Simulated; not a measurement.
# The vacancy V_O in ZnO (P6_3mc) at charge +1

Wanted: the geometry of V_O at charge +1 in ZnO (P6_3mc), and the states that it brings. We take a cell of 72 host atoms with 1 O taken out.

Method: plane-wave PAW DFT, r2SCAN; relaxation and single points of a defect supercell at fixed charge in a uniform background.

## (1) The starting structure

The cell holds 71 atoms: 36 Zn and 35 O. Its edges and angles: a = 9.559 Å, b = 9.559 Å, c = 10.268 Å, α = 90.0°, β = 90.0°, γ = 120.0°. It derives from ZnO (space group P6_3mc). Nearest the centre at fractional (0.556, 0.444, 0.440): Zn30 at 1.94 Å, Zn61 at 1.94 Å, Zn37 at 1.94 Å, Zn33 at 1.95 Å, O28 at 3.16 Å, O59 at 3.16 Å, O35 at 3.16 Å, O32 at 3.16 Å. The cell carries charge +1.

Screening for the image-charge correction: ε∞ = (5.30, 5.30, 5.34), ε0 = (10.07, 10.07, 10.93), from a response run on this crystal (DFPT, PBEsol) at that run's own cell.

The relaxed host is scaled by −1.5 % along all axes; the dielectric constants are those of the unstrained host.

The cell's shortest repeat is 9.6 Å.

The run is spin-polarised, with the moment locked to 1 μB.

## (2) Relaxation, r2SCAN

Random displacements of about 0.05 Å break the site symmetry at the start, so that the relaxation can reach a distorted minimum if there is one. Forces are taken at one point at (¼, ¼, ¼). The cell holds 1 electron fewer than the neutral one, with a uniform background that keeps it neutral on the whole. The electron count is odd, so at least one spin is unpaired; this run locks the moment at 1 μB.

qp1_M1.relax/input.yaml reads:

```yaml
crystal:
  lattice:
    - [9.55911618, 0.0, 0.0]
    - [-4.77955809, 8.27843745, 0.0]
    - [0.0, 0.0, 10.26805075]
  atoms:
    - { symbol: Zn, position: [0.22222222, 0.11111111, 0.25020876] }
    - { symbol: Zn, position: [0.11111111, 0.22222222, 0.00020876] }
    - { symbol: O, position: [0.22222222, 0.11111111, 0.43994624] }
    - { symbol: O, position: [0.11111111, 0.22222222, 0.18994624] }
    - { symbol: Zn, position: [0.22222222, 0.11111111, 0.75020876] }
    - { symbol: Zn, position: [0.11111111, 0.22222222, 0.50020876] }
    - { symbol: O, position: [0.22222222, 0.11111111, 0.93994624] }
    - { symbol: O, position: [0.11111111, 0.22222222, 0.68994624] }
    - { symbol: Zn, position: [0.22222222, 0.44444444, 0.25020876] }
    - { symbol: Zn, position: [0.11111111, 0.55555556, 0.00020876] }
    - { symbol: O, position: [0.22222222, 0.44444444, 0.43994624] }
    - { symbol: O, position: [0.11111111, 0.55555556, 0.18994624] }
    - { symbol: Zn, position: [0.22222222, 0.44444444, 0.75020876] }
    - { symbol: Zn, position: [0.11111111, 0.55555556, 0.50020876] }
    - { symbol: O, position: [0.22222222, 0.44444444, 0.93994624] }
    - { symbol: O, position: [0.11111111, 0.55555556, 0.68994624] }
    - { symbol: Zn, position: [0.22222222, 0.77777778, 0.25020876] }
    - { symbol: Zn, position: [0.11111111, 0.88888889, 0.00020876] }
    - { symbol: O, position: [0.22222222, 0.77777778, 0.43994624] }
    - { symbol: O, position: [0.11111111, 0.88888889, 0.18994624] }
    - { symbol: Zn, position: [0.22222222, 0.77777778, 0.75020876] }
    - { symbol: Zn, position: [0.11111111, 0.88888889, 0.50020876] }
    - { symbol: O, position: [0.22222222, 0.77777778, 0.93994624] }
    - { symbol: O, position: [0.11111111, 0.88888889, 0.68994624] }
    - { symbol: Zn, position: [0.55555556, 0.11111111, 0.25020876] }
    - { symbol: Zn, position: [0.44444444, 0.22222222, 0.00020876] }
    - { symbol: O, position: [0.55555556, 0.11111111, 0.43994624] }
    - { symbol: O, position: [0.44444444, 0.22222222, 0.18994624] }
    - { symbol: Zn, position: [0.55555556, 0.11111111, 0.75020876] }
    - { symbol: Zn, position: [0.44444444, 0.22222222, 0.50020876] }
    - { symbol: O, position: [0.55555556, 0.11111111, 0.93994624] }
    - { symbol: O, position: [0.44444444, 0.22222222, 0.68994624] }
    - { symbol: Zn, position: [0.55555556, 0.44444444, 0.25020876] }
    - { symbol: Zn, position: [0.44444444, 0.55555556, 0.00020876] }
    - { symbol: O, position: [0.44444444, 0.55555556, 0.18994624] }
    - { symbol: Zn, position: [0.55555556, 0.44444444, 0.75020876] }
    - { symbol: Zn, position: [0.44444444, 0.55555556, 0.50020876] }
    - { symbol: O, position: [0.55555556, 0.44444444, 0.93994624] }
    - { symbol: O, position: [0.44444444, 0.55555556, 0.68994624] }
    - { symbol: Zn, position: [0.55555556, 0.77777778, 0.25020876] }
    - { symbol: Zn, position: [0.44444444, 0.88888889, 0.00020876] }
    - { symbol: O, position: [0.55555556, 0.77777778, 0.43994624] }
    - { symbol: O, position: [0.44444444, 0.88888889, 0.18994624] }
    - { symbol: Zn, position: [0.55555556, 0.77777778, 0.75020876] }
    - { symbol: Zn, position: [0.44444444, 0.88888889, 0.50020876] }
    - { symbol: O, position: [0.55555556, 0.77777778, 0.93994624] }
    - { symbol: O, position: [0.44444444, 0.88888889, 0.68994624] }
    - { symbol: Zn, position: [0.88888889, 0.11111111, 0.25020876] }
    - { symbol: Zn, position: [0.77777778, 0.22222222, 0.00020876] }
    - { symbol: O, position: [0.88888889, 0.11111111, 0.43994624] }
    - { symbol: O, position: [0.77777778, 0.22222222, 0.18994624] }
    - { symbol: Zn, position: [0.88888889, 0.11111111, 0.75020876] }
    - { symbol: Zn, position: [0.77777778, 0.22222222, 0.50020876] }
    - { symbol: O, position: [0.88888889, 0.11111111, 0.93994624] }
    - { symbol: O, position: [0.77777778, 0.22222222, 0.68994624] }
    - { symbol: Zn, position: [0.88888889, 0.44444444, 0.25020876] }
    - { symbol: Zn, position: [0.77777778, 0.55555556, 0.00020876] }
    - { symbol: O, position: [0.88888889, 0.44444444, 0.43994624] }
    - { symbol: O, position: [0.77777778, 0.55555556, 0.18994624] }
    - { symbol: Zn, position: [0.88888889, 0.44444444, 0.75020876] }
    - { symbol: Zn, position: [0.77777778, 0.55555556, 0.50020876] }
    - { symbol: O, position: [0.88888889, 0.44444444, 0.93994624] }
    - { symbol: O, position: [0.77777778, 0.55555556, 0.68994624] }
    - { symbol: Zn, position: [0.88888889, 0.77777778, 0.25020876] }
    - { symbol: Zn, position: [0.77777778, 0.88888889, 0.00020876] }
    - { symbol: O, position: [0.88888889, 0.77777778, 0.43994624] }
    - { symbol: O, position: [0.77777778, 0.88888889, 0.18994624] }
    - { symbol: Zn, position: [0.88888889, 0.77777778, 0.75020876] }
    - { symbol: Zn, position: [0.77777778, 0.88888889, 0.50020876] }
    - { symbol: O, position: [0.88888889, 0.77777778, 0.93994624] }
    - { symbol: O, position: [0.77777778, 0.88888889, 0.68994624] }
  host:
    repeats: [3, 3, 2]
    atoms:
      - { symbol: Zn, position: [0.66666667, 0.33333333, 0.50041752] }
      - { symbol: Zn, position: [0.33333333, 0.66666667, 0.00041752] }
      - { symbol: O, position: [0.66666667, 0.33333333, 0.87989248] }
      - { symbol: O, position: [0.33333333, 0.66666667, 0.37989248] }
total_charge: 1
basis:
  ecutwfc: 500
  xc_grid: 2
hamiltonian:
  xc: r2scan
  pseudopotentials: { kind: paw, paw: { folder: soft_1 } }
kpoints:
  mp_grid: { grid: [1, 1, 1], shift: [0.25, 0.25, 0.25] }
magnetization:
  spin_polarized: true
  initial_magnetization: 1
  spin_locking: { lock_magnetization: hard }
scf:
  occupations: { method: fixed }
  max_iter: 60
output:
  forces: true
  charged_corrections:
    epsilon: [5.3, 5.3, 5.34]
    static_epsilon: [10.07, 10.07, 10.93]
    defect_position: [0.555556, 0.444444, 0.439946]
relax:
  f_tol: 0.02
  max_steps: 80
  random_displacement: { amplitude: 0.05, seed: 4400 }
checkpoint:
  write: "../qp1_M1.relax.run"
  compress: false
  write_wavefunctions: true
  write_every: 100000
```

On the command line:

```console
> dft run input.yaml --threads 4 --pin off --max-ram 15073MiB --backend cpu --events-out ev --progress --plain --runs-dir out
```

Numbers of over 12 decimals in the logs are rounded to 6 here.

The log of the run:

```text
[... repeated set-up lines and file paths are left out, and long positions are rounded to six places ...]
Warning: This run holds its total moment fixed (magnetization.spin_locking.lock_magnetization: hard) and mixes its density by anderson or broyden (scf.mixing.algorithm, typed or taken by auto). [...]
Engine: dft, aarch64-unknown-linux-gnu
Pseudopotentials: kind: paw
Pseudopotential: Zn, paw, valence charge 12, recommended cutoff 500 eV (meta_gga), soft_1/Zn.paw
Pseudopotential: O, paw, valence charge 6, recommended cutoff 500 eV (meta_gga), soft_1/O.paw
Functional definition: r2SCAN
  parameter k0 = 0.174
  parameter k1 = 0.065
  parameter a1 = 4.9479
  exchange = r2scan_x(k0 = k0, k1 = k1, a1 = a1)
  correlation = r2scan_c
Crystal: 71 atoms, lattice volume = 812.558 Å³
Basis set: ecut = 500 eV, 20719 PW (Γ), exchange–correlation on 144×144×150 points (8 copies of the dense FFT grid, shifted against one another)
Bands: 392, of which v1, the nominal top of the filled ones, is band 321 counted from 1 (320 counted from 0)
Symmetry: 1 space group operations
k-points: 1
Non-local potential: Zn, projectors of the file, l = 0: 2, l = 1: 2, l = 2: 3, l = 3: 1
Non-local potential: O, projectors of the file, l = 0: 2, l = 1: 2, l = 2: 1
PAW form: soft (Blöchl's): semilocal exchange-correlation on the pseudo side does not see the compensation charge
PAW frozen core: Zn, regenerated for the run's functional (the file was generated under x = pbe(κ = 0.804, μ = 0.219515), c = pbe(β = 0.066725))
PAW frozen core: O, regenerated for the run's functional (the file was generated under x = pbe(κ = 0.804, μ = 0.219515), c = pbe(β = 0.066725))
PAW one-centre angular grid: Zn, 590 points (default); XC on 160 Gauss nodes
PAW one-centre angular grid: O, 302 points (default); XC on 160 Gauss nodes
Initial density: superposition of atomic densities (chi_scale 0.1, normalization cell, long waves kept (reshape's long-wave potential 0.46 eV rms))
Starting moments: Σ|m| = 1 μB on 71 of 71 sites
Initial wavefunctions: pseudopotential atomic-orbital guess
Functional: x = r2scan, c = r2scan; τ floored in thin density (d = 2e-4 eV/Å³)
SCF iter   1: F=—  HF=-139673.557386 eV  |F-HF|=—  |Δ(HF+E_count)|=         —  Δρ=6.68e-2 (↑6.48e-2 ↓6.68e-2)  dr2=7.43e1  dr2_τ=4.29e-1  dr2_m=4.63e-2  M=1.000 μB ∫|m|=1.068 μB  β_m=1.20  ethr=3.10e-3  ⟨swp⟩=5.0  Hψ=3508  notcnv=0  defer=136
preconditioner: auto → Resta (q_TF=auto, 2.623 Å⁻¹)  ε∞=5.8  [insulator: Δε(μ)=0.547 eV  Ē_g=15.055 eV  n_scr=236 (ndim 8)  ℏωp=33.0 eV  f_vac=0.000  ε∞_Penn≈5.8]
spin=Collinear: Resta preconditioning applied to the charge; magnetization (m = ρ↑ − ρ↓) channel mixes plain (no charge-response kernel on spin).
SCF iter   2: F=—  HF=-139656.805699 eV  |F-HF|=—  |Δ(HF+E_count)|=    1.68e1  Δρ=3.49e-2 (↑3.49e-2 ↓3.46e-2)  dr2=2.38e1  dr2_τ=8.57e-2  dr2_m=1.33e-3  M=1.000 μB ∫|m|=1.157 μB  β_m=1.20  ethr=3.10e-3  ⟨swp⟩=2.0  Hψ=1435  notcnv=0  defer=135  κ⁻¹=1.0e0(r=1)
SCF iter   3: F=—  HF=-139653.846387 eV  |F-HF|=—  |Δ(HF+E_count)|=    2.96e0  Δρ=8.99e-3 (↑8.88e-3 ↓8.99e-3)  dr2=2.62e0  dr2_τ=1.41e-2  dr2_m=3.04e-3  M=1.000 μB ∫|m|=1.145 μB  β_m=1.20  ethr=3.10e-3  ⟨swp⟩=2.0  Hψ=1325  notcnv=0  defer=135  κ⁻¹=1.4e-2(r=2)
SCF iter   4: F=—  HF=-139653.367216 eV  |F-HF|=—  |Δ(HF+E_count)|=   4.79e-1  Δρ=4.68e-3 (↑4.65e-3 ↓4.68e-3)  dr2=5.44e-1  dr2_τ=6.66e-3  dr2_m=3.54e-3  M=1.000 μB ∫|m|=1.135 μB  β_m=1.20  ethr=4.08e-4  ⟨swp⟩=2.0  Hψ=1227  notcnv=0  defer=138  κ⁻¹=8.4e-3(r=3)
SCF iter   5: F=—  HF=-139653.782687 eV  |F-HF|=—  |Δ(HF+E_count)|=   4.15e-1  Δρ=3.98e-3 (↑3.98e-3 ↓3.94e-3)  dr2=2.15e-1  dr2_τ=1.58e-3  dr2_m=2.30e-4  M=1.000 μB ∫|m|=1.131 μB  β_m=1.20  ethr=8.49e-5  ⟨swp⟩=3.0  Hψ=1229  notcnv=0  defer=139  κ⁻¹=8.5e-4(r=4)
SCF iter   6: F=—  HF=-139653.862179 eV  |F-HF|=—  |Δ(HF+E_count)|=   7.95e-2  Δρ=1.27e-3 (↑1.13e-3 ↓1.27e-3)  dr2=2.96e-2  dr2_τ=2.46e-4  dr2_m=7.44e-4  M=1.000 μB ∫|m|=1.128 μB  β_m=1.20  ethr=3.35e-5  ⟨swp⟩=4.0  Hψ=1300  notcnv=0  defer=139  κ⁻¹=3.8e-4(r=5)
SCF iter   7: F=—  HF=-139653.841193 eV  |F-HF|=—  |Δ(HF+E_count)|=   2.10e-2  Δρ=5.76e-4 (↑5.76e-4 ↓5.68e-4)  dr2=6.47e-3  dr2_τ=5.45e-5  dr2_m=9.00e-6  M=1.000 μB ∫|m|=1.128 μB  β_m=1.20  ethr=4.62e-6  ⟨swp⟩=3.0  Hψ=1204  notcnv=0  defer=139  κ⁻¹=3.0e-5(r=6)
SCF iter   8: F=—  HF=-139653.842883 eV  |F-HF|=—  |Δ(HF+E_count)|=   1.69e-3  Δρ=3.54e-4 (↑3.53e-4 ↓3.54e-4)  dr2=1.25e-3  dr2_τ=1.52e-5  dr2_m=4.03e-6  M=1.000 μB ∫|m|=1.127 μB  β_m=1.20  ethr=1.01e-6  ⟨swp⟩=2.0  Hψ=1359  notcnv=0  defer=139  κ⁻¹=1.1e-5(r=7)
SCF iter   9: F=—  HF=-139653.853224 eV  |F-HF|=—  |Δ(HF+E_count)|=   1.03e-2  Δρ=4.43e-4 (↑4.43e-4 ↓4.41e-4)  dr2=2.89e-3  dr2_τ=8.12e-6  dr2_m=6.65e-7  M=1.000 μB ∫|m|=1.127 μB  β_m=1.20  ethr=1.95e-7  ⟨swp⟩=2.0  Hψ=1296  notcnv=0  defer=139  κ⁻¹=1.6e-6(r=8)
SCF iter  10: F=—  HF=-139653.851865 eV  |F-HF|=—  |Δ(HF+E_count)|=   1.36e-3  Δρ=2.03e-4 (↑2.00e-4 ↓2.03e-4)  dr2=7.31e-4  dr2_τ=1.87e-6  dr2_m=8.24e-8  M=1.000 μB ∫|m|=1.127 μB  β_m=1.20  ethr=1.95e-7  ⟨swp⟩=2.5  Hψ=1226  notcnv=0  defer=139  κ⁻¹=4.5e-7(r=8)
[...]
relax step   6: F+E_penalty+E_count = -139655.29172603 eV  Δ(F+E_penalty+E_count) = -1.400e-3 eV  max|allowed force component| = 1.119e-2 eV/Å  Δτ_max = 0.0148 Å  (9 SCF iters, accepted)
NSCF: frozen V_eff on 1 k-points
the band table was solved once a step of the walk had ended and its energy, with any forces and stress, was formed, with the checks that follow a solve (3089 applications of the Hamiltonian). They found nothing against the state; [...]
iter 1 solved again at ethr=4.51e-12 eV; its pass at ethr=3.10e-3 eV (dr2=2.89e-8 eV) is discarded
SCF iter   1: F=—  HF=-139655.291726 eV  |F-HF|=—  |Δ(HF+E_count)|=         —  Δρ=1.63e-6 (↑1.63e-6 ↓1.56e-6)  dr2=2.88e-8  dr2_τ=3.93e-10  dr2_m=4.75e-10  M=1.000 μB ∫|m|=1.114 μB  β_m=1.20  ethr=4.51e-12  ⟨swp⟩=2.0  Hψ=2816  notcnv=0
SCF iter   2: F=-139655.291726 eV  HF=-139655.291726 eV  |F-HF|=3.17e-8  |Δ(HF+E_count)|=   3.37e-8  Δρ=1.19e-6 (↑1.19e-6 ↓1.19e-6)  dr2=1.76e-8  dr2_τ=2.10e-10  dr2_m=6.40e-12  M=1.000 μB ∫|m|=1.114 μB  ethr=4.49e-12  ⟨swp⟩=2.5  Hψ=1434  notcnv=0
SCF 7 converged in 2 iterations: F = -139655.291726 eV  dr2 = 1.76e-8
NSCF: frozen V_eff on 1 k-points
the band table was solved once a step of the walk had ended and its energy, with any forces and stress, was formed, with the checks that follow a solve (2227 applications of the Hamiltonian). They found nothing against the state; [...]
SCF converged after 2 iterations
Stability not checked: this state was not tested for a lower state beside it, because the mixer in use, unlike msr1, does not test its closes by its own steps (another_mixer; see scf.mixing.algorithm and scf.lower_state_search)
Magnetization: 1.0000 μB (321.0000 up, 320.0000 down)
Absolute magnetization: 1.1290 μB (∫|ρ↑−ρ↓|, with the PAW one-centre terms)
Spin contamination: 0.0031 ħ² per cell (⟨S²⟩ above its minimum at these occupations)
Per-site moments (μB) at R_I (Å): [(0.000931586, 0.797006), (0.000325017, 0.799236), (0.039985, 0.793043), [... 68 left out ...]
Free energy (F): -139655.291726 eV
Harris-Foulkes:  -139655.291726 eV  (|F-HF|=3.17e-8)
Internal energy: -139655.291726 eV  (E = F + TS)
E sigma→0 (E₀):  -139655.291726 eV
Fermi energy:    7.722197 (↑ 7.722197, ↓ 7.306952) eV
--- Per-component energies (eV) ---
  E_band       = 1138.447198
  E_kinetic    = 11202.388618
  E_local      = -78813.866313  (includes V_loc(G=0)·N_el)
  E_nonlocal   = 31752.201857
  E_hartree    = 29741.793551
  E_xc         = -4979.099228
  E_vxc        = -5390.028007  (∫ρ·V_xc dr)
  E_paw        = -74836.873417  (= ΣΔE_a)
  E_vpaw       = -17411.945859  (= ΣTr[D̂ρ^β])
  E_aug_tail   = 0.011754  (compensation charges beyond the density's cutoff)
  E_vtau       = 316.104897  (kinetic-family band-sum trace: ∫τ·v_τ [+ j·A + Jᵃ·Aᵃ] dr)
  E_ewald      = -53714.156402
  E_core_change = -7.692147  (= ΣΔE_core)
  E_smearing   = -0.000000  (= −TS)
  E_closure    = -0.000000  (closes the sum)
  E_deformation_potential = 14.662808  (in the stress; not in F)
  Σ components = -139655.291726   (vs F -139655.291726, Δ=0.00e0)
--- Forces (eV/Å), atoms counted from 1 ---
  atom   1  Zn    -0.00389092    -0.00433253     0.00043721
  atom   2  Zn    -0.00181590     0.00132603     0.00228448
  [... 25 atoms left out ...]
  atom  28  O      0.00051741     0.00006550     0.00062451
  [... 1 atom left out ...]
  atom  30  Zn    -0.00466901     0.00826179    -0.00278188
  [... 1 atom left out ...]
  atom  32  O      0.00276629     0.00009896    -0.00227590
  atom  33  Zn    -0.00082543    -0.00157676     0.00505268
  [... 1 atom left out ...]
  atom  35  O     -0.00002319     0.00113671    -0.00198754
  [... 1 atom left out ...]
  atom  37  Zn    -0.00318485    -0.00248194     0.00056905
  [... 1 atom left out ...]
  atom  39  O      0.00057971     0.00149085    -0.00759033
  [... 19 atoms left out ...]
  atom  59  O      0.00154178    -0.00095157    -0.00258459
  [... 1 atom left out ...]
  atom  61  Zn     0.01119452     0.00604522    -0.00188502
  [... 1 atom left out ...]
  atom  63  O     -0.00235890     0.00007249    -0.00831257
  [... 8 atoms left out ...]
  max |Σ_I F_I| component: 9.39e-3 eV/Å
--- Charged-cell corrections in eV (Makov–Payne, q = +1.000 e, ε = [10.070, 10.070, 10.930]) ---
  F (periodic)     = -139655.291726  (uncorrected; the corrections below are reported, never added to it)
  E_corr1          = +0.212499  (monopole, q²α_M/2ε̄L, of the cell on which ε is isotropic)
  F Makov-Payne    = -139655.079227  (F + E_corr1; no measured alignment; for a localised charge, not one spread in a band: unchecked)
  no potential alignment in this run, which stands beside a crystal: run the host's input off dft write-host-input, and read the two finished runs by dft place-levels (neither reads a slab, a wire or a sheet, whose cell leaves a vacuum)
--- Band table (eV) ---
  k-point 0 ↑: bands = ["-11.8518", "-11.7317", "-11.7104", "-11.6622", [... 384 left out ...] "18.3464", "18.4660", "18.5506", "18.6450"]
  k-point 0 ↓: bands = ["-11.8210", "-11.6938", "-11.6838", "-11.6307", [... 384 left out ...] "18.3777", "18.4855", "18.5723", "18.6511"]
--- Relaxed structure (6 steps of the walk, 5 accepted, 0 SCFs on fresh bases) ---
  F+E_penalty+E_count = -139655.29172603 eV   max|allowed force component| = 1.119e-2 eV/Å
  atoms:
    - { symbol: Zn, position: [0.220197, 0.110189, 0.249301] }
    - { symbol: Zn, position: [0.110806, 0.222843, -0.001316] }
    [... 25 atoms left out ...]
    - { symbol: O, position: [0.446487, 0.226608, 0.197162] }
    [... 1 atom left out ...]
    - { symbol: Zn, position: [0.445555, 0.225389, 0.498391] }
    [... 1 atom left out ...]
    - { symbol: O, position: [0.445948, 0.225796, 0.685661] }
    - { symbol: Zn, position: [0.555455, 0.444704, 0.260891] }
    [... 1 atom left out ...]
    - { symbol: O, position: [0.446459, 0.553671, 0.196841] }
    [... 1 atom left out ...]
    - { symbol: Zn, position: [0.446406, 0.553928, 0.498236] }
    [... 1 atom left out ...]
    - { symbol: O, position: [0.446035, 0.553867, 0.685645] }
    [... 19 atoms left out ...]
    - { symbol: O, position: [0.773540, 0.553520, 0.197215] }
    [... 1 atom left out ...]
    - { symbol: Zn, position: [0.773084, 0.553775, 0.498072] }
    [... 1 atom left out ...]
    - { symbol: O, position: [0.774082, 0.553975, 0.685487] }
    [... 8 atoms left out ...]
```

Wall time 8.4 min (4 threads of Arm Neoverse V2, shared host); peak memory 4.8 GiB.

The steps of the relaxation:

```
step  energy less that of the first step (eV)  largest force component (eV/Å)
   1                                   0.0000                          1.6544
   2                                  -0.8492                          1.0370
   3                                  -1.4392                          0.0265
   4                                  -1.4393                          0.0264
   5                                  -1.4385                          0.0244
   6                                  -1.4407                          0.0112
```

Relaxation step 5 was tried and not accepted.

The atoms that moved most (Å, from the sites as typed, ahead of the random displacement, the mean shift of all atoms taken out):

```
atom      dx      dy      dz  length
Zn33   0.002   0.000   0.107   0.107
 O28   0.002   0.035   0.072   0.080
 O59  -0.027  -0.019   0.072   0.079
 O35   0.032  -0.017   0.068   0.077
 O39   0.027  -0.016  -0.047   0.056
 O63  -0.024  -0.015  -0.048   0.056
 O32   0.001   0.028  -0.046   0.054
Zn36   0.003  -0.001   0.051   0.051
```

The largest force component ends at 0.0112 eV/Å, within the tolerance of 0.02 eV/Å. The energy fell by 1.44 eV, counted from the randomly displaced start.

Neighbours of the ideal centre at the end:

```
atom  distance (Å)
Zn33         1.839
Zn61         1.897
Zn37         1.906
Zn30         1.910
 O28         3.077
 O59         3.077
 O35         3.082
 O63         3.103
 O32         3.105
 O39         3.106
 O58         3.149
 O27         3.152
 O66         3.154
 O11         3.157
  O3         3.157
 O42         3.159
```

(Part 1 of 2 ends here.)

[Logs are printed without paths, hosts, clocks, repeated set-up lines and the standing remarks that a program may print on its own settings, such as how far it seeks lower states.]

[Hosts, paths, dates, database ids (printed as entryN), source tags and the programs' standing remarks are cut or masked in the printed files.]

[A defect's name tells the site on which it was built; relaxed atoms can leave that site.]

[For some hosts the program warned that the k-mesh of the response run may be too coarse for force constants and the static dielectric constant; such warnings are not shown here.]
